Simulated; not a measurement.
## Formation energy and levels of the self-interstitial Cu_i (6-fold void) in CuRhO2 (R-3m)

Aim: at which Fermi levels does Cu_i (6-fold void) in CuRhO2 (R-3m) change its charge? The model is a cell of 24 host atoms with 1 Cu put in.

Method: place-levels on PBEsol runs: charge-transition levels and formation energies with image-charge correction and potential alignment at the atomic sites; PAW set soft_1.

Report form: the programs' logs are mostly left out.

**1. The structure**

The cell holds 25 atoms: 7 Cu, 6 Rh and 12 O. Its edges and angles: a = 6.143 Å, b = 9.215 Å, c = 5.911 Å, α = 74.9°, β = 74.9°, γ = 60.0°. It derives from CuRhO2 (space group R-3m). Nearest the centre at fractional (0.860, 0.573, 0.839): Cu25 at 0.00 Å, Cu5 at 1.99 Å, Cu21 at 1.99 Å, Cu9 at 1.99 Å, O7 at 2.00 Å, O23 at 2.00 Å, O11 at 2.00 Å, Rh18 at 2.61 Å.

Screening for the image-charge correction: ε∞ = (12.56, 12.56, 11.17), ε0 = (14.32, 14.32, 11.77), computed on the host (DFPT, PBEsol).

The cell's shortest repeat is 5.9 Å.

**2. What was run first**

Levels follow from differences of total energies between charge states, each relaxed by itself.

Each atom starts 0.05 Å or so off its site in a random direction. Forces are taken at one point at (¼, ¼, ¼). The cell holds 1 electron more than the neutral one, with a uniform background that keeps it neutral on the whole.

The sampling was tested on the host first: at the k-points planned (1x1x1 shifted 0.25 0.25 0.25) its energy lies -0.005 eV an atom from the dense-mesh value, under the bound of 0.02 eV set for this test; that bounds the host's error, not the defect's.

One of the inputs; charge, spin and start change from state to state.

The input, qm1.relax/input.yaml:

```yaml
crystal:
  lattice:
    - [-3.07171626, 5.32036864, 0.0]
    - [-9.21514879, 0.0, 0.0]
    - [-1.53585813, 0.88672811, 5.63838604]
  atoms:
    - { symbol: Cu, position: [0.0, 0.0, 0.0] }
    - { symbol: Rh, position: [0.25, 0.16666667, 0.5] }
    - { symbol: O, position: [0.0538223, 0.03588153, 0.67706623] }
    - { symbol: O, position: [0.4461777, 0.2974518, 0.32293377] }
    - { symbol: Cu, position: [0.0, 0.33333333, 0.0] }
    - { symbol: Rh, position: [0.25, 0.5, 0.5] }
    - { symbol: O, position: [0.0538223, 0.36921486, 0.67706623] }
    - { symbol: O, position: [0.4461777, 0.63078514, 0.32293377] }
    - { symbol: Cu, position: [0.0, 0.66666667, 0.0] }
    - { symbol: Rh, position: [0.25, 0.83333333, 0.5] }
    - { symbol: O, position: [0.0538223, 0.7025482, 0.67706623] }
    - { symbol: O, position: [0.4461777, 0.96411847, 0.32293377] }
    - { symbol: Cu, position: [0.5, 0.0, 0.0] }
    - { symbol: Rh, position: [0.75, 0.16666667, 0.5] }
    - { symbol: O, position: [0.5538223, 0.03588153, 0.67706623] }
    - { symbol: O, position: [0.9461777, 0.2974518, 0.32293377] }
    - { symbol: Cu, position: [0.5, 0.33333333, 0.0] }
    - { symbol: Rh, position: [0.75, 0.5, 0.5] }
    - { symbol: O, position: [0.5538223, 0.36921486, 0.67706623] }
    - { symbol: O, position: [0.9461777, 0.63078514, 0.32293377] }
    - { symbol: Cu, position: [0.5, 0.66666667, 0.0] }
    - { symbol: Rh, position: [0.75, 0.83333333, 0.5] }
    - { symbol: O, position: [0.5538223, 0.7025482, 0.67706623] }
    - { symbol: O, position: [0.9461777, 0.96411847, 0.32293377] }
    - { symbol: Cu, position: [0.860123, 0.573415, 0.839261] }
  host:
    repeats: [2, 3, 1]
    atoms:
      - { symbol: Cu, position: [0.0, 0.0, 0.0] }
      - { symbol: Rh, position: [0.5, 0.5, 0.5] }
      - { symbol: O, position: [0.10764459, 0.10764459, 0.67706623] }
      - { symbol: O, position: [0.89235541, 0.89235541, 0.32293377] }
total_charge: -1
basis:
  ecutwfc: 420
  xc_grid: 2
hamiltonian:
  xc: pbesol
  pseudopotentials: { kind: paw, paw: { folder: soft_1 }, xc_functional: pbe }
kpoints:
  mp_grid: { grid: [1, 1, 1], shift: [0.25, 0.25, 0.25] }
scf:
  occupations: { method: fixed }
  max_iter: 100
output:
  forces: true
  charged_corrections:
    epsilon: [12.56, 12.56, 11.17]
    static_epsilon: [14.32, 14.32, 11.77]
    defect_position: [0.860123, 0.573415, 0.839261]
relax:
  f_tol: 0.01
  max_steps: 80
  random_displacement: { amplitude: 0.05, seed: 5416 }
checkpoint:
  write: "../qm1.relax.run"
  compress: false
  write_wavefunctions: true
  write_every: 100000
```

Run with:

```bash
dft run input.yaml --threads 8 --pin off --max-ram 15073MiB --backend cpu --events-out ev --progress --plain --runs-dir out
```

The relaxed structure is kept and the sampling changed to a 2×2×2 shifted mesh.

The run of this state that the levels use, under PBEsol:

The input, qm1.point/input.yaml:

```yaml
crystal:
  checkpoint: "../qm1.relax.run"
  host: checkpoint
total_charge: -1
basis:
  ecutwfc: 420
  xc_grid: 2
hamiltonian:
  xc: pbesol
  pseudopotentials: { kind: paw, paw: { folder: soft_1 }, xc_functional: pbe }
kpoints:
  mp_grid: { grid: [2, 2, 2], shift: [0.5, 0.5, 0.5] }
scf:
  occupations: { method: fermi_dirac, width: 0.01 }
  max_iter: 100
output:
  forces: true
  eigenvalues: true
  charged_corrections:
    epsilon: [12.56, 12.56, 11.17]
    static_epsilon: [14.32, 14.32, 11.77]
    defect_position: [0.860123, 0.573415, 0.839261]
  eigenstates: { localisation: true }
  populations: true
  band_densities: [{ bands: [v1, v1] }, { bands: [c1, c1] }]
  write_density: true
  write_potential: true
  volumetric_format: npy
checkpoint:
  read: "../qm1.relax.run"
  write: "../qm1.point.run"
  compress: false
  write_wavefunctions: false
  write_every: 100000
```

Relaxations under PBEsol at one point at (¼, ¼, ¼); times on 8 threads of AMD EPYC 9B45 (Zen 5), shared host:

```tsv
charge	moment (μB)	occupations	outcome	steps	largest displacement against the far atoms (Å)	time
−1	0	fixed	converged	26	1.13	25 s
0	1	fixed	converged	15	1.09	33 s
+1	0	fixed	converged	10	0.46	14 s
−1	2	fixed	converged	19	1.12	27 s
+1	2	fixed	converged	16	1.01	20 s
```

Single points under PBEsol at a 2×2×2 shifted mesh; times on 8 threads of AMD EPYC 9B45 (Zen 5), shared host:

```tsv
charge	moment (μB)	occupations	outcome	time
−1	0	fermi-dirac	converged	2.9 s
0	1	fermi-dirac	converged	6.5 s
+1	0	fermi-dirac	converged	3 s
−1	2	fermi-dirac	converged	6.6 s
+1	2	fermi-dirac	converged	6.4 s
```

Distances (Å) from Cu25 to the nearest atoms after relaxation with PBEsol:

```tsv
charge	moment (μB)	1.	2.	3.	4.	5.	6.
−1	0	O 2.06	Cu 2.27	Cu 2.30	O 2.35	Cu 2.52	Rh 2.55
−1	2	O 2.09	O 2.23	Cu 2.25	Cu 2.27	Cu 2.54	Rh 2.56
0	1	O 2.07	O 2.23	Cu 2.24	Cu 2.25	Rh 2.58	Cu 2.59
+1	0	O 2.13	O 2.17	O 2.18	Cu 2.26	Cu 2.27	Cu 2.27
+1	2	O 1.96	O 2.24	Cu 2.25	Cu 2.30	Rh 2.46	Cu 2.60
```

**3. Placing the levels, PBEsol, a 2×2×2 shifted mesh**

A charged cell interacts with its images and the background, and its potential has another zero than the host's. place-levels removes the first by a point-charge model, screened by the static dielectric constant since the ions have relaxed around the charge, and the second by comparing potentials at atoms far from the defect.

The host is a run of the defect-free crystal in the same cutoffs, grids and k-points, so that basis and sampling errors cancel in part in the differences. Its band edges come from a run of the primitive cell that searches the zone for them. Chemical potentials are energies per atom of Cu (fcc), run with the same functional and cutoff.

The input, levels.point.yaml:

```yaml
host:
  run: host.point.run
  levels_from: { run: edges.point.run }
states: [qm1.point.run, q0_M1.point.run, qp1.point.run, qm1_M2.point.run, qp1_M2.point.run]
geometry_from:
  qm1.point.run: qm1.relax.run
  q0_M1.point.run: q0_M1.relax.run
  qp1.point.run: qp1.relax.run
  qm1_M2.point.run: qm1_M2.relax.run
  qp1_M2.point.run: qp1_M2.relax.run
  host.point.run: host.relax.run
chemical_potentials:
  Cu:
    energy: -6588.779744
    dataset: "<sha256 of the dataset>"
epsilon: [12.56, 12.56, 11.17]
static_epsilon: [14.32, 14.32, 11.77]
vertical:
  - { from: qm1.point.run, to: qm1.point_neutral.run }
  - { from: qp1.point.run, to: qp1.point_neutral.run }
  - { from: qm1_M2.point.run, to: qm1_M2.point_neutral.run }
  - { from: qp1_M2.point.run, to: qp1_M2.point_neutral.run }
```

Run with:

```bash
dft place-levels levels.point.yaml -- --threads 8 --pin off --max-ram 15073MiB
```

Wall time 0.3 s (8 threads of AMD EPYC 9B45 (Zen 5), shared host).

Under PBEsol the gap is 0.65 eV, (+1/0) 0.78 (outside the gap), (0/−1) 0.74 (outside the gap) (with band filling) eV.

Levels between the charges placed, in eV above the valence top:

```tsv
	gap (eV)	(+1/0)	(0/−1)
PBEsol	0.65	0.78	0.74
```

Corrections by state:

```tsv
charge	moment (μB)	image terms and alignment (eV)	band filling (eV)	ε used	over the lowest of its charge, as the program ranks them, band filling apart (eV)
+1	0.0	0.937	-	principal values (11.77, 14.32, 14.32)	0.000
0	1.0	0.000	-	-	0.000
−1	0.0	-0.686	-0.324	principal values (11.77, 14.32, 14.32)	0.000
+1	2.0	0.896	-	principal values (11.77, 14.32, 14.32)	0.689
−1	2.0	-0.701	-	principal values (11.77, 14.32, 14.32)	0.085
```

The charged structures listed were also run neutral, and place-levels reads from each pair, by the potential or the spins, how wide the charge is by which they differ; that can be the carrier of either run.

```tsv
charge	rms radius (Å)	spread where it is widest against the cell (Å)	wide from (Å)	reading
+1	3.7	2.22	0.98	wide
−1	4.0	2.38	0.98	wide
```

The neutral runs of these pairs need not share the spin of the lowest neutral state, and very wide values only mean spread over the cell.

From the program's caveats on the states, each cut to its opening words:

- charge +1: how wide its charge is, is not read beside other atoms or cores, and a band state would take no correction
- charge +1: the far atoms show a dipole or second moment of the defect's charge, for which the correction takes or leaves out 1.872 eV: further moments aren't read, and [...]
- charge 0 (1 μB): its alignment with the host at atomic sites is doubtful: the mean over the far sites moves by +0.0619 eV from their farther parts to their nearer, more than [...]
- charge −1: it parts from the run at its places by a charge that spreads by about 2.4 Å along one vector (1 Å or more is wide), by its potential at epsilon [12.56, 12.56, [...]
- charge −1: a band-filling correction moves a carrier to the host's band edge, which changes its energy by -0.324 eV
- charge −1: its alignment with the host at atomic sites is doubtful: the mean over the far sites moves by +0.0999 eV from their farther parts to their nearer, more than [...]
- charge −1: the far atoms show a dipole or second moment of the defect's charge, for which the correction takes or leaves out 1.926 eV: further moments aren't read, and [...]
- charge +1 (2 μB): it parts from the run at its places by a charge that spreads by about 2 Å along one vector (0.9 Å or more is wide), by its potential at epsilon [12.56, 12.56, [...]
- charge +1 (2 μB): its alignment with the host at atomic sites is doubtful: the mean over the far sites moves by +0.0663 eV from their farther parts to their nearer, more than [...]
- charge +1 (2 μB): its moments are held at its close (magnetization.spin_locking), by a field of 0.144 eV a Bohr magneton, and its energy and levels are of the state that this [...]
- charge −1 (2 μB): it parts from the run at its places by a charge that spreads by about 2.5 Å along one vector (1 Å or more is wide), by its potential at epsilon [12.56, 12.56, [...]
- charge −1 (2 μB): its alignment with the host at atomic sites is doubtful: the mean over the far sites moves by +0.0592 eV from their farther parts to their nearer, more than [...]
- charge −1 (2 μB): the far atoms show a dipole or second moment of the defect's charge, for which the correction takes or leaves out 0.697 eV: further moments aren't read, and [...]
- charge −1 (2 μB): its moments are held at its close (magnetization.spin_locking), by a field of 0.067 eV a Bohr magneton, and its energy and levels are of the state that this [...]

Formation energies (eV), elemental references (Δμ(Cu) = 0.00 eV):

```tsv
charge	Fermi level at the valence top	at the conduction bottom
+1	2.12	2.77
0	2.90	2.90
−1	3.63	2.99
```

**4. Effect of the sampling**

The relaxations' own energies give the levels at their sampling, for comparison.

The input, levels.relax_mesh.yaml:

```yaml
host:
  run: host.relax.run
  levels_from: { run: edges.relax.run }
states: [qm1.relax.run, q0_M1.relax.run, qp1.relax.run, qm1_M2.relax.run, qp1_M2.relax.run]
chemical_potentials:
  Cu:
    energy: -6588.779744
    dataset: "<sha256 of the dataset>"
```

Run with:

```bash
dft place-levels levels.relax_mesh.yaml -- --threads 8 --pin off --max-ram 15073MiB
```

Wall time 0.11 s (8 threads).

Levels between neighbouring charges, in eV above the valence top:

```tsv
	gap (eV)	(+1/0)	(0/−1)
one point at (¼, ¼, ¼)	0.65	0.61	0.73
a 2×2×2 shifted mesh	0.65	0.78	0.74
```

Going from one point at (¼, ¼, ¼) to a 2×2×2 shifted mesh moves the levels that carry no band-filling term by up to 0.17 eV and formation energies against the elements by up to 0.22 eV; band-filling terms, which differ between samplings, are in these energies.

**5. place-levels, PBEsol, accuracy low**

The energy is taken again at a 2×2×2 shifted mesh, on the same structure.

qm1.s0/input.yaml, as its differences from qm1.point/input.yaml of step 2:

```diff
@@ -22,11 +22,5 @@
     defect_position: [0.860123, 0.573415, 0.839261]
-  eigenstates: { localisation: true }
-  populations: true
-  band_densities: [{ bands: [v1, v1] }, { bands: [c1, c1] }]
-  write_density: true
-  write_potential: true
-  volumetric_format: npy
+accuracy: low
 checkpoint:
-  read: "../qm1.relax.run"
-  write: "../qm1.point.run"
+  write: "../qm1.s0.run"
   compress: false
```

Run time: 2.9 s. Hardware: 8 threads; peak memory 1.3 GiB.

The input, levels.s0.yaml:

```yaml
host:
  run: host.s0.run
  levels_from: { run: edges.s0.run }
states: [qm1.s0.run, q0_M1.s0.run, qp1.s0.run, qm1_M2.s0.run, qp1_M2.s0.run]
geometry_from:
  qm1.s0.run: qm1.relax.run
  q0_M1.s0.run: q0_M1.relax.run
  qp1.s0.run: qp1.relax.run
  qm1_M2.s0.run: qm1_M2.relax.run
  qp1_M2.s0.run: qp1_M2.relax.run
  host.s0.run: host.relax.run
```

Run with:

```bash
dft place-levels levels.s0.yaml -- --threads 8 --pin off --max-ram 15073MiB
```

Elapsed: 0.2 s, on 8 threads.

Under PBEsol the gap is 0.65 eV, (+1/0) 0.78 (outside the gap), (0/−1) 0.74 (outside the gap) (with band filling) eV.

**6. place-levels, PBEsol, xc grid 3**

qm1.s1/input.yaml, as its differences from qm1.s0/input.yaml of step 5:

```diff
@@ -6,3 +6,3 @@
   ecutwfc: 420
-  xc_grid: 2
+  xc_grid: 3
 hamiltonian:
@@ -22,5 +22,4 @@
     defect_position: [0.860123, 0.573415, 0.839261]
-accuracy: low
 checkpoint:
-  write: "../qm1.s0.run"
+  write: "../qm1.s1.run"
   compress: false
```

It took 3.5 s on 8 threads; peak memory 1.4 GiB; 21 s of CPU time.

The input, levels.s1.yaml:

```yaml
host:
  run: host.s1.run
  levels_from: { run: edges.s1.run }
states: [qm1.s1.run, q0_M1.s1.run, qp1.s1.run, qm1_M2.s1.run, qp1_M2.s1.run]
geometry_from:
  qm1.s1.run: qm1.relax.run
  q0_M1.s1.run: q0_M1.relax.run
  qp1.s1.run: qp1.relax.run
  qm1_M2.s1.run: qm1_M2.relax.run
  qp1_M2.s1.run: qp1_M2.relax.run
  host.s1.run: host.relax.run
```

Run with:

```bash
dft place-levels levels.s1.yaml -- --threads 8 --pin off --max-ram 15073MiB
```

Run time: 0.17 s. Hardware: 8 threads.

Under PBEsol the gap is 0.65 eV, (+1/0) 0.78 (outside the gap), (0/−1) 0.74 (outside the gap) (with band filling) eV; the stage before (PBEsol) gave a gap of 0.65 eV and levels within 0.00 eV of these.

**7. place-levels, PBEsol, density cutoff ratio 6**

qm1.s2/input.yaml, as its differences from qm1.s1/input.yaml of step 6:

```diff
@@ -6,3 +6,4 @@
   ecutwfc: 420
-  xc_grid: 3
+  xc_grid: 2
+  ecutrho_ratio: 6
 hamiltonian:
@@ -23,3 +24,3 @@
 checkpoint:
-  write: "../qm1.s1.run"
+  write: "../qm1.s2.run"
   compress: false
```

It took 6.3 s on 8 threads; peak memory 1.4 GiB; 21 s of CPU time.

The input, levels.s2.yaml:

```yaml
host:
  run: host.s2.run
  levels_from: { run: edges.s2.run }
states: [qm1.s2.run, q0_M1.s2.run, qp1.s2.run, qm1_M2.s2.run, qp1_M2.s2.run]
geometry_from:
  qm1.s2.run: qm1.relax.run
  q0_M1.s2.run: q0_M1.relax.run
  qp1.s2.run: qp1.relax.run
  qm1_M2.s2.run: qm1_M2.relax.run
  qp1_M2.s2.run: qp1_M2.relax.run
  host.s2.run: host.relax.run
```

Run with:

```bash
dft place-levels levels.s2.yaml -- --threads 8 --pin off --max-ram 15073MiB
```

It took 0.18 s on 8 threads.

Under PBEsol the gap is 0.65 eV, (+1/0) 0.78 (outside the gap), (0/−1) 0.74 (outside the gap) (with band filling) eV; the stage before (PBEsol) gave a gap of 0.65 eV and levels within 0.00 eV of these.

[end of part 1 of 2]

[Logs are printed without paths, hosts, clocks, repeated set-up lines and the standing remarks that a program may print on its own settings, such as how far it seeks lower states.]

[Hosts, paths, dates, database ids (printed as entryN), source tags and the programs' standing remarks are cut or masked in the printed files.]

[Where a table of states has a column of steps, it counts the stored structures, which are thinned; the runs took as many ionic steps or more.]

[A defect's name tells the site on which it was built; relaxed atoms can leave that site.]

[For some hosts the program warned that the k-mesh of the response run may be too coarse for force constants and the static dielectric constant; such warnings are not shown here.]
